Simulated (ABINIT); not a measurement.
# FeS2 (Marcasite): G0W0 with ABINIT, start to end, part 2 of 3

Aim: the G0W0 gap of FeS2 (Marcasite) on PBE, step by step.

ABINIT 10.8.3; PBE and many-body steps on it, plane waves. Known limits of the many-body steps: not at the basis limit; no spin polarisation; d states lean on the start; coarse k mesh.

So far. Step 2 (Ground state): The gap is indirect, with the least direct gap 0.29 eV higher.

The database entry behind the starting cell differs from later determinations by our own check (an axis about 0.6 % short against later determinations), so it need not match the best structure at ambient conditions.

## (3) Bands along the symmetry lines

Level of this step: DFT, PBE, plane waves, norm-conserving pseudopotentials (ABINIT).

Levels along a band path, at the cheap level, show where the edges lie and whether the meshes to come will hold them.

run.abi reads:

```
acell 3*1.0 Angstrom
rprim 
  4.440000000000 0.000000000000 0.000000000000
  0.000000000000 5.390000000000 0.000000000000
  0.000000000000 0.000000000000 3.370000000000
ntypat 2
znucl 26 16
natom 6
typat 1 1 2 2 2 2
xred 
  0.000000000000 0.000000000000 0.000000000000
  0.500000000000 0.500000000000 0.500000000000
  0.203000000000 0.375000000000 0.000000000000
  0.297000000000 0.875000000000 0.500000000000
  0.797000000000 0.625000000000 0.000000000000
  0.703000000000 0.125000000000 0.500000000000
pp_dirpath "pseudos"
pseudos "Fe.upf, S.upf"
ecut 41
iscf -2
irdden 1
kptopt 0
nkpt 100
kpt 
  0.00000000 0.00000000 0.00000000
  0.06250000 0.00000000 0.00000000
  0.12500000 0.00000000 0.00000000
  0.18750000 0.00000000 0.00000000
  0.25000000 0.00000000 0.00000000
  0.31250000 0.00000000 0.00000000
  0.37500000 0.00000000 0.00000000
  0.43750000 0.00000000 0.00000000
  0.50000000 0.00000000 0.00000000
  0.50000000 0.06250000 0.00000000
  0.50000000 0.12500000 0.00000000
  0.50000000 0.18750000 0.00000000
  0.50000000 0.25000000 0.00000000
  0.50000000 0.31250000 0.00000000
  0.50000000 0.37500000 0.00000000
  0.50000000 0.43750000 0.00000000
  0.50000000 0.50000000 0.00000000
  0.43750000 0.50000000 0.00000000
  0.37500000 0.50000000 0.00000000
  0.31250000 0.50000000 0.00000000
  0.25000000 0.50000000 0.00000000
  0.18750000 0.50000000 0.00000000
  0.12500000 0.50000000 0.00000000
  0.06250000 0.50000000 0.00000000
  0.00000000 0.50000000 0.00000000
  0.00000000 0.43750000 0.00000000
  0.00000000 0.37500000 0.00000000
  0.00000000 0.31250000 0.00000000
  0.00000000 0.25000000 0.00000000
  0.00000000 0.18750000 0.00000000
  0.00000000 0.12500000 0.00000000
  0.00000000 0.06250000 0.00000000
  0.00000000 0.00000000 0.00000000
  0.00000000 0.00000000 0.06250000
  0.00000000 0.00000000 0.12500000
  0.00000000 0.00000000 0.18750000
  0.00000000 0.00000000 0.25000000
  0.00000000 0.00000000 0.31250000
  0.00000000 0.00000000 0.37500000
  0.00000000 0.00000000 0.43750000
  0.00000000 0.00000000 0.50000000
  0.06250000 0.00000000 0.50000000
  0.12500000 0.00000000 0.50000000
  0.18750000 0.00000000 0.50000000
  0.25000000 0.00000000 0.50000000
  0.31250000 0.00000000 0.50000000
  0.37500000 0.00000000 0.50000000
  0.43750000 0.00000000 0.50000000
  0.50000000 0.00000000 0.50000000
  0.50000000 0.06250000 0.50000000
  0.50000000 0.12500000 0.50000000
  0.50000000 0.18750000 0.50000000
  0.50000000 0.25000000 0.50000000
  0.50000000 0.31250000 0.50000000
  0.50000000 0.37500000 0.50000000
  0.50000000 0.43750000 0.50000000
  0.50000000 0.50000000 0.50000000
  0.43750000 0.50000000 0.50000000
  0.37500000 0.50000000 0.50000000
  0.31250000 0.50000000 0.50000000
  0.25000000 0.50000000 0.50000000
  0.18750000 0.50000000 0.50000000
  0.12500000 0.50000000 0.50000000
  0.06250000 0.50000000 0.50000000
  0.00000000 0.50000000 0.50000000
  0.00000000 0.43750000 0.50000000
  0.00000000 0.37500000 0.50000000
  0.00000000 0.31250000 0.50000000
  0.00000000 0.25000000 0.50000000
  0.00000000 0.18750000 0.50000000
  0.00000000 0.12500000 0.50000000
  0.00000000 0.06250000 0.50000000
  0.00000000 0.00000000 0.50000000
  0.50000000 0.00000000 0.00000000
  0.50000000 0.00000000 0.06250000
  0.50000000 0.00000000 0.12500000
  0.50000000 0.00000000 0.18750000
  0.50000000 0.00000000 0.25000000
  0.50000000 0.00000000 0.31250000
  0.50000000 0.00000000 0.37500000
  0.50000000 0.00000000 0.43750000
  0.50000000 0.00000000 0.50000000
  0.00000000 0.50000000 0.00000000
  0.00000000 0.50000000 0.06250000
  0.00000000 0.50000000 0.12500000
  0.00000000 0.50000000 0.18750000
  0.00000000 0.50000000 0.25000000
  0.00000000 0.50000000 0.31250000
  0.00000000 0.50000000 0.37500000
  0.00000000 0.50000000 0.43750000
  0.00000000 0.50000000 0.50000000
  0.50000000 0.50000000 0.00000000
  0.50000000 0.50000000 0.06250000
  0.50000000 0.50000000 0.12500000
  0.50000000 0.50000000 0.18750000
  0.50000000 0.50000000 0.25000000
  0.50000000 0.50000000 0.31250000
  0.50000000 0.50000000 0.37500000
  0.50000000 0.50000000 0.43750000
  0.50000000 0.50000000 0.50000000
istwfk *1
nband 35
nbdbuf 2
tolwfr 1e-08
nstep 40
prtwf 0
prtvol 0
indata_prefix "in"
outdata_prefix "out"
tmpdata_prefix "tmp"
```

Started as:

```sh
$ OMP_NUM_THREADS=1 mpirun -n 8 abinit run.abi > log
```

Numbers of over 12 decimals in the logs are rounded to 6 here.

Log:

```text
.Version 10.8.3 of ABINIT. v10.8.2 released Aug 2026.

 Symmetries : space group Pn n m (# 58); Bravais oP (primitive ortho.)
[... echo of the input left out ...]
== DATASET  1 ==================================================================
-   mpi_nproc: 8, omp_nthreads: 1 (-1 if OMP is not activated)

--- !DatasetInfo
iteration_state: {dtset: 1, }
dimensions: {natom: 6, nkpt: 100, mband: 35, nsppol: 1, nspinor: 1, nspden: 1, mpw: 6856, }
cutoff_energies: {ecut:  41.0, pawecutdg:  -1.0, }
electrons: {nelect:   5.60000000E+01, charge:   0.00000000E+00, occopt:   1.00000000E+00, tsmear:   1.00000000E-02, }

 Real(R)+Recip(G) space primitive vectors, cartesian coordinates (Bohr,Bohr^-1):
 R(1)=  8.3903840  0.0000000  0.0000000  G(1)=  0.1191841  0.0000000  0.0000000
 R(2)=  0.0000000 10.1856238  0.0000000  G(2)=  0.0000000  0.0981776  0.0000000
 R(3)=  0.0000000  0.0000000  6.3683770  G(3)=  0.0000000  0.0000000  0.1570259
 Unit cell volume ucvol=  5.4424975E+02 bohr^3
 Angles (23,13,12)=  9.00000000E+01  9.00000000E+01  9.00000000E+01 degrees

 getcut: wavevector=  0.0000  0.0000  0.0000  ngfft=  50  60  40
         ecut(hartree)=     41.000   => boxcut(ratio)=   2.04365

--- Pseudopotential description ------------------------------------------------
- Fe Generated using ONCVPSP code by D. R. Hamann
- 26.00000  16.00000  171031                  znucl, zion, pspdat
12 -101130 2 -1 1426                          pspcod,pspxc,lmax,lloc,mmax
     nproj     2     2     2
  pspatm : epsatm=   15.00261711
         --- l  ekb(1:nproj) -->
             0   10.165788    1.464615
             1    1.604130   -0.486925
             2   -5.507915   -2.033348
 pspatm: atomic psp has been read  and splines computed

- S Generated using ONCVPSP code by D. R. Hamann
- 16.00000   6.00000  171031                  znucl, zion, pspdat
12 -101130 2 -1 1146                          pspcod,pspxc,lmax,lloc,mmax
     nproj     2     2     2
  pspatm : epsatm=    9.01821529
         --- l  ekb(1:nproj) -->
[...]
pspatm: atomic psp has been read  and splines computed

--------------------------------------------------------------------------------

================================================================================
 prteigrs : about to open file out_EIG
 Non-SCF case, kpt    1 (  0.00000  0.00000  0.00000), residuals and eigenvalues=
  7.98E-09  3.75E-09  2.67E-09  7.83E-09  2.52E-09  8.96E-09  7.31E-09  3.20E-09
  8.49E-09  3.34E-09  2.50E-09  7.34E-09  4.08E-09  4.47E-09  8.08E-09  3.84E-09
  5.58E-09  5.62E-09  4.11E-09  5.24E-09  4.31E-09  6.57E-09  4.96E-09  8.32E-09
[...]
-2.8374E+00 -2.8374E+00 -1.5950E+00 -1.5950E+00 -1.5903E+00 -1.5903E+00
 -1.5883E+00 -1.5883E+00 -2.7209E-01 -1.8360E-01 -1.1624E-01 -8.9352E-02
  6.3888E-02  1.1810E-01  1.4144E-01  1.6278E-01  1.9123E-01  1.9608E-01
[...]
4.2493E-01  4.2493E-01  4.3558E-01  4.3558E-01  5.9189E-01
 Non-SCF case, kpt  100 (  0.50000  0.50000  0.50000), residuals and eigenvalues=
[...]
2.1507E-01  2.1507E-01  2.4644E-01  2.4644E-01  2.9313E-01  2.9313E-01
  3.2379E-01  3.2379E-01  3.3485E-01  3.3485E-01  4.0451E-01  4.0451E-01
  4.2331E-01  4.2331E-01  4.3792E-01  4.3792E-01  5.8815E-01

--- !ResultsGS
iteration_state: {dtset: 1, }
comment   : Summary of ground state results
lattice_vectors:
- [  8.3903840,   0.0000000,   0.0000000, ]
- [  0.0000000,  10.1856238,   0.0000000, ]
- [  0.0000000,   0.0000000,   6.3683770, ]
lattice_lengths: [   8.39038,   10.18562,    6.36838, ]
lattice_angles: [ 90.000,  90.000,  90.000, ] # degrees, (23, 13, 12)
lattice_volume:   5.4424975E+02
convergence: {deltae:  0.000E+00, res2:  0.000E+00, residm:  9.991E-09, diffor:  0.000E+00, }
etotal    :  -2.94930504E+02
entropy   :   0.00000000E+00
fermie    :   3.46445869E-01
cartesian_stress_tensor: null
pressure_GPa: null
xred      :
- [  0.0000E+00,   0.0000E+00,   0.0000E+00, Fe]
- [  5.0000E-01,   5.0000E-01,   5.0000E-01, Fe]
- [  2.0300E-01,   3.7500E-01,   0.0000E+00,  S]
- [  2.9700E-01,   8.7500E-01,   5.0000E-01,  S]
- [  7.9700E-01,   6.2500E-01,   0.0000E+00,  S]
- [  7.0300E-01,   1.2500E-01,   5.0000E-01,  S]
cartesian_forces: null
force_length_stats: {min: null, max: null, mean: null, }

 Integrated electronic density in atomic spheres:
 ------------------------------------------------
 Atom  Sphere_radius  Integrated_density
[...]
================================================================================

 ----iterations are completed or convergence reached----

 Mean square residual over all n,k,spin=   53.046E-10; max=  99.909E-10
 reduced coordinates (array xred) for    6 atoms
[...]
cartesian coordinates (angstrom) at end:
    1      0.000000     0.000000     0.000000
    2      2.220000     2.695000     1.685000
    3      0.901320     2.021250     0.000000
    4      1.318680     4.716250     1.685000
    5      3.538680     3.368750     0.000000
    6      3.121320     0.673750     1.685000
 length scales=  1.889726125908  1.889726125908  1.889726125908 bohr
              =  1.000000000000  1.000000000000  1.000000000000 angstroms
 prteigrs : about to open file out_EIG
 Eigenvalues (hartree) for nkpt= 100  k points:
 kpt#   1, nband= 35, wtk=  1.00000, kpt=  0.0000  0.0000  0.0000 (reduced coord)
[...]
kpt#   2, nband= 35, wtk=  1.00000, kpt=  0.0625  0.0000  0.0000 (reduced coord)
[...]
kpt#   3, nband= 35, wtk=  1.00000, kpt=  0.1250  0.0000  0.0000 (reduced coord)
[...]
kpt#  99, nband= 35, wtk=  1.00000, kpt=  0.5000  0.5000  0.4375 (reduced coord)
[...]
0.43558    0.43558    0.59189
 kpt# 100, nband= 35, wtk=  1.00000, kpt=  0.5000  0.5000  0.5000 (reduced coord)
[...]
0.20577    0.20577    0.21507    0.21507    0.24644    0.24644    0.29313    0.29313
   0.32379    0.32379    0.33485    0.33485    0.40451    0.40451    0.42331    0.42331
   0.43792    0.43792    0.58815

== END DATASET(S) ==============================================================
================================================================================

 -outvars: echo values of variables after computation  --------
            nband          35
             nkpt         100
          spgroup          58
 [... the other variables as echoed above ...]

 Calculation completed.
```

The job ended after 65 s (8 MPI ranks of Intel Xeon 6975P-C (Granite Rapids), shared host; peak memory 0.99 GiB).

Numbers from this step:

* gap: 0.7870 eV
* k of the valence top: 0.4375, 0, 0
* k of the conduction bottom: 0, 0.5, 0.5
* least direct gap: 1.118 eV

The gap is 0.787 eV, −0.050 eV from the run before at this level.

Electronic bands along the path, in eV, zero at the top of the highest filled band:

```csv
point,band 25,band 26,band 27,band 28,band 29,band 30,band 31,band 32
Γ,-1.02,-0.84,-0.80,-0.55,1.11,1.37,2.63,3.03
halfway,-0.90,-0.79,-0.79,-0.37,1.55,1.65,1.96,2.18
X,-0.73,-0.73,-0.14,-0.14,1.73,1.73,1.81,1.81
halfway,-0.87,-0.87,-0.48,-0.48,1.70,1.70,1.84,1.84
S,-1.20,-1.20,-0.97,-0.97,1.33,1.33,1.92,1.92
halfway,-0.89,-0.89,-0.51,-0.51,1.40,1.40,2.34,2.34
Y,-0.89,-0.89,-0.36,-0.36,1.08,1.08,2.39,2.39
halfway,-1.01,-0.78,-0.64,-0.54,1.04,1.21,2.59,2.75
Γ,-1.02,-0.84,-0.80,-0.55,1.11,1.37,2.63,3.03
halfway,-1.04,-1.00,-0.19,-0.07,1.53,1.57,1.60,2.42
Z,-0.96,-0.96,-0.41,-0.41,1.42,1.42,1.63,1.63
halfway,-0.89,-0.89,-0.37,-0.37,1.25,1.25,1.74,1.74
U,-0.83,-0.83,-0.35,-0.35,1.46,1.46,1.82,1.82
halfway,-0.95,-0.95,-0.35,-0.35,1.51,1.51,1.73,1.73
R,-0.67,-0.67,-0.37,-0.37,1.53,1.53,2.04,2.04
halfway,-1.14,-1.14,-0.38,-0.38,1.15,1.15,2.21,2.21
T,-1.51,-1.51,-0.38,-0.38,0.79,0.79,2.17,2.17
halfway,-1.05,-1.05,-0.40,-0.40,1.04,1.04,2.01,2.01
Z,-0.96,-0.96,-0.41,-0.41,1.42,1.42,1.63,1.63
jump to X,-0.73,-0.73,-0.14,-0.14,1.73,1.73,1.81,1.81
halfway,-0.94,-0.94,-0.27,-0.27,1.01,1.01,2.14,2.14
U,-0.83,-0.83,-0.35,-0.35,1.46,1.46,1.82,1.82
jump to Y,-0.89,-0.89,-0.36,-0.36,1.08,1.08,2.39,2.39
halfway,-0.99,-0.99,-0.05,-0.05,1.30,1.30,1.89,1.89
T,-1.51,-1.51,-0.38,-0.38,0.79,0.79,2.17,2.17
jump to S,-1.20,-1.20,-0.97,-0.97,1.33,1.33,1.92,1.92
```

## (4) Empty states on the mesh, 4×2×4 mesh, 73 bands

The sums over transitions need many empty states on a uniform mesh; this step solves for them.

run.abi reads:

```
acell 3*1.0 Angstrom
rprim 
  4.440000000000 0.000000000000 0.000000000000
  0.000000000000 5.390000000000 0.000000000000
  0.000000000000 0.000000000000 3.370000000000
ntypat 2
znucl 26 16
natom 6
typat 1 1 2 2 2 2
xred 
  0.000000000000 0.000000000000 0.000000000000
  0.500000000000 0.500000000000 0.500000000000
  0.203000000000 0.375000000000 0.000000000000
  0.297000000000 0.875000000000 0.500000000000
  0.797000000000 0.625000000000 0.000000000000
  0.703000000000 0.125000000000 0.500000000000
pp_dirpath "pseudos"
pseudos "Fe.upf, S.upf"
ecut 41
ngkpt 4 2 4
nshiftk 1
shiftk 0 0 0
kptopt 1
chksymbreak 0
iscf -2
irdden 1
istwfk *1
nband 73
nbdbuf 6
tolwfr 1e-09
nstep 60
prtvol 0
indata_prefix "in"
outdata_prefix "out"
tmpdata_prefix "tmp"
```

Log:

```text
.Version 10.8.3 of ABINIT. v10.8.2 released Aug 2026.

 Symmetries : space group Pn n m (# 58); Bravais oP (primitive ortho.)
[... echo of the input left out ...]
== DATASET  1 ==================================================================
-   mpi_nproc: 8, omp_nthreads: 1 (-1 if OMP is not activated)

--- !DatasetInfo
iteration_state: {dtset: 1, }
dimensions: {natom: 6, nkpt: 18, mband: 73, nsppol: 1, nspinor: 1, nspden: 1, mpw: 6852, }
cutoff_energies: {ecut:  41.0, pawecutdg:  -1.0, }
electrons: {nelect:   5.60000000E+01, charge:   0.00000000E+00, occopt:   1.00000000E+00, tsmear:   1.00000000E-02, }

 Real(R)+Recip(G) space primitive vectors, cartesian coordinates (Bohr,Bohr^-1):
 R(1)=  8.3903840  0.0000000  0.0000000  G(1)=  0.1191841  0.0000000  0.0000000
 R(2)=  0.0000000 10.1856238  0.0000000  G(2)=  0.0000000  0.0981776  0.0000000
 R(3)=  0.0000000  0.0000000  6.3683770  G(3)=  0.0000000  0.0000000  0.1570259
 Unit cell volume ucvol=  5.4424975E+02 bohr^3
 Angles (23,13,12)=  9.00000000E+01  9.00000000E+01  9.00000000E+01 degrees

 getcut: wavevector=  0.0000  0.0000  0.0000  ngfft=  50  60  40
         ecut(hartree)=     41.000   => boxcut(ratio)=   2.04365

--- Pseudopotential description ------------------------------------------------
- Fe Generated using ONCVPSP code by D. R. Hamann
- 26.00000  16.00000  171031                  znucl, zion, pspdat
12 -101130 2 -1 1426                          pspcod,pspxc,lmax,lloc,mmax
     nproj     2     2     2
  pspatm : epsatm=   15.00261711
         --- l  ekb(1:nproj) -->
             0   10.165788    1.464615
             1    1.604130   -0.486925
             2   -5.507915   -2.033348
 pspatm: atomic psp has been read  and splines computed

- S Generated using ONCVPSP code by D. R. Hamann
- 16.00000   6.00000  171031                  znucl, zion, pspdat
12 -101130 2 -1 1146                          pspcod,pspxc,lmax,lloc,mmax
     nproj     2     2     2
  pspatm : epsatm=    9.01821529
         --- l  ekb(1:nproj) -->
[...]
pspatm: atomic psp has been read  and splines computed

--------------------------------------------------------------------------------

================================================================================
 prteigrs : about to open file out_EIG
 Non-SCF case, kpt    1 (  0.00000  0.00000  0.00000), residuals and eigenvalues=
  5.20E-10  5.80E-10  2.88E-10  3.72E-10  3.23E-10  2.93E-10  3.52E-10  3.40E-10
  4.12E-10  4.21E-10  2.36E-10  7.03E-11  6.04E-10  5.14E-10  7.72E-10  3.64E-10
  2.31E-10  2.64E-10  3.93E-10  9.35E-10  3.57E-10  3.07E-10  2.96E-10  7.26E-10
[...]
5.78E-04
 -2.8374E+00 -2.8374E+00 -1.5950E+00 -1.5950E+00 -1.5903E+00 -1.5903E+00
 -1.5883E+00 -1.5883E+00 -2.7209E-01 -1.8360E-01 -1.1624E-01 -8.9352E-02
  6.3888E-02  1.1810E-01  1.4144E-01  1.6278E-01  1.9123E-01  1.9608E-01
[...]
1.1157E+00  1.1192E+00  1.1390E+00  1.1779E+00  1.2485E+00  1.2487E+00
  1.2704E+00  1.3018E+00  1.3039E+00  1.3874E+00  1.3907E+00  1.4363E+00
  1.4426E+00
 prteigrs : prtvol=0 or 1, do not print more k-points.

--- !ResultsGS
iteration_state: {dtset: 1, }
comment   : Summary of ground state results
lattice_vectors:
- [  8.3903840,   0.0000000,   0.0000000, ]
- [  0.0000000,  10.1856238,   0.0000000, ]
- [  0.0000000,   0.0000000,   6.3683770, ]
lattice_lengths: [   8.39038,   10.18562,    6.36838, ]
lattice_angles: [ 90.000,  90.000,  90.000, ] # degrees, (23, 13, 12)
lattice_volume:   5.4424975E+02
convergence: {deltae:  0.000E+00, res2:  0.000E+00, residm:  9.992E-10, diffor:  0.000E+00, }
etotal    :  -2.94930504E+02
entropy   :   0.00000000E+00
fermie    :   3.46445869E-01
cartesian_stress_tensor: null
pressure_GPa: null
xred      :
- [  0.0000E+00,   0.0000E+00,   0.0000E+00, Fe]
- [  5.0000E-01,   5.0000E-01,   5.0000E-01, Fe]
- [  2.0300E-01,   3.7500E-01,   0.0000E+00,  S]
- [  2.9700E-01,   8.7500E-01,   5.0000E-01,  S]
- [  7.9700E-01,   6.2500E-01,   0.0000E+00,  S]
- [  7.0300E-01,   1.2500E-01,   5.0000E-01,  S]
cartesian_forces: null
force_length_stats: {min: null, max: null, mean: null, }

 Integrated electronic density in atomic spheres:
 ------------------------------------------------
 Atom  Sphere_radius  Integrated_density
[...]
================================================================================

 ----iterations are completed or convergence reached----

 Mean square residual over all n,k,spin=   49.792E-11; max=  99.919E-11
 reduced coordinates (array xred) for    6 atoms
[...]
0.797000000000      0.625000000000      0.000000000000
       0.703000000000      0.125000000000      0.500000000000

 cartesian coordinates (angstrom) at end:
    1      0.000000     0.000000     0.000000
    2      2.220000     2.695000     1.685000
    3      0.901320     2.021250     0.000000
    4      1.318680     4.716250     1.685000
    5      3.538680     3.368750     0.000000
    6      3.121320     0.673750     1.685000
 length scales=  1.889726125908  1.889726125908  1.889726125908 bohr
              =  1.000000000000  1.000000000000  1.000000000000 angstroms
 prteigrs : about to open file out_EIG
 Eigenvalues (hartree) for nkpt=  18  k points:
 kpt#   1, nband= 73, wtk=  0.03125, kpt=  0.0000  0.0000  0.0000 (reduced coord)
[...]
1.02907    1.03544    1.06934    1.08802    1.11566    1.11919    1.13902    1.17791
   1.24848    1.24870    1.27035    1.30179    1.30387    1.38739    1.39069    1.43632
   1.44261
 prteigrs : prtvol=0 or 1, do not print more k-points.

== END DATASET(S) ==============================================================
================================================================================

 -outvars: echo values of variables after computation  --------
            nband          73
             nkpt          18
          spgroup          58
 [... the other variables as echoed above ...]

 Calculation completed.
```

Wall time 33 s (8 MPI ranks); peak memory 0.75 GiB; 4.4 min of CPU time.

Numbers from this step:

```yaml
gap: 0.8286 eV
k_of_the_valence_top: 0.25, 0, 0.25
k_of_the_conduction_bottom: 0, 0.5, 0.5
least_direct_gap: 1.171 eV
k_points_computed: 18
lowest_point_of_the_top_converged_band_above_the_valence_top: 24.60 eV
```

On this mesh the gap is 0.829 eV.

(Part 2 of 3 ends here.)

[Paths, hosts, dates, memory and timing lines, banners, echoed tables and standing remarks are left out of the program output.]

[Logs are printed without paths, hosts, clocks, repeated set-up lines and the standing remarks that a program may print on its own settings, such as how far it seeks lower states.]

[Runs of the session that timed out or met a known fault of the program may be left out.]

[Hosts, paths, dates, database ids (printed as entryN), source tags and the programs' standing remarks are cut or masked in the printed files.]

[G0W0 gaps are taken among the corrected bands and points alone; a level outside them can change the order at an edge.]

[Where the unnamed code stands beside ABINIT at settings called matched, ABINIT's density can come from a denser mesh and the files from another edition; pairs whose starting gaps differed by over 0.03 eV were left out, so agreement reads better than it is.]
